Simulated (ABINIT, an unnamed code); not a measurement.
Two runs on Ca2H6Os (Fm-3m).

Symmetry: Fm-3m, No. 225, cubic system. Conventional cell: a = 7.230 Å, b = 7.230 Å, c = 7.230 Å, α = 90.00°, β = 90.00°, γ = 90.00°. Nearest to Ca lie 12 H at 2.56 Å. Nearest to H lie 1 Os at 1.71 Å and 4 H at 2.42 Å and 4 Ca at 2.56 Å. Nearest to Os lie 6 H at 1.71 Å. Farther neighbours are not listed.

```xyz
9
Lattice="0.0000 3.6148 3.6148 3.6148 0.0000 3.6148 3.6148 3.6148 0.0000" Properties=species:S:1:pos:R:3 pbc="T T T"
Ca    1.8074    1.8074    1.8074
Ca    5.4222    5.4222    5.4222
H     1.7147    3.6148    3.6148
H     5.5149    3.6148    3.6148
H     3.6148    1.7147    3.6148
H     3.6148    5.5149    3.6148
H     3.6148    3.6148    1.7147
H     3.6148    3.6148    5.5149
Os    0.0000    0.0000    0.0000
```

The cell and positions are those that the Materials Project relaxed with its own functionals (PBE, PBE+U or r2SCAN), kept fixed. Spin-orbit coupling is left out unless a run names it.

The first (ABINIT, G0W0 on PBEsol, norm-conserving files, 2×2×2 mesh, 83 bands, screening to 114.3 eV, Godby-Needs plasmon pole) moved the gap on the mesh from 2.60 eV to 3.83 eV.

What gap does the second give (unnamed code, G0W0 on PBEsol, norm-conserving files, 2×2×2 mesh, 83 bands, screening to 114.29 eV, contour deformation)?

3.89 eV, that is +0.06 eV from the first. These two treatments agree here; that need not hold for other pole counts or grids.

In the G0W0 run levels were corrected at 2 k points alone, so a gap called «on the mesh» is the least over those, and an edge elsewhere would be missed.

The 2×2×2 mesh is coarse for this cell (its supercell is 10 Å along the shortest edge). The RPA ε∞ on it, from the PBEsol start, is 4.72; such meshes misread the long-range screening, most where the gap is narrow.

Measured cost (PBEsol, Ca2H6Os, 9 atoms), on 1 thread of Arm Neoverse V2, shared host:

| program | run | k-mesh | cutoff | bands | empty bands | screening cutoff | frequencies | wall time |
| --- | --- | --- | --- | --- | --- | --- | --- | --- |
| unnamed code | G0W0 | 2×2×2 | 898 eV | – | 62 | 114.3 eV | contour deformation | 8.8 s |

Each time is that of one step. Some steps read the files of earlier runs, which need not all be listed here.

[Paths, hosts, dates, memory and timing lines, banners, echoed tables and standing remarks are left out of the program output.]

[Logs are printed without paths, hosts, clocks, repeated set-up lines and the standing remarks that a program may print on its own settings, such as how far it seeks lower states.]

[Runs of the session that timed out or met a known fault of the program may be left out.]

[Hosts, paths, dates, database ids (printed as entryN), source tags and the programs' standing remarks are cut or masked in the printed files.]

[G0W0 gaps are taken among the corrected bands and points alone; a level outside them can change the order at an edge.]

[Where the unnamed code stands beside ABINIT at settings called matched, ABINIT's density can come from a denser mesh and the files from another edition; pairs whose starting gaps differed by over 0.03 eV were left out, so agreement reads better than it is.]
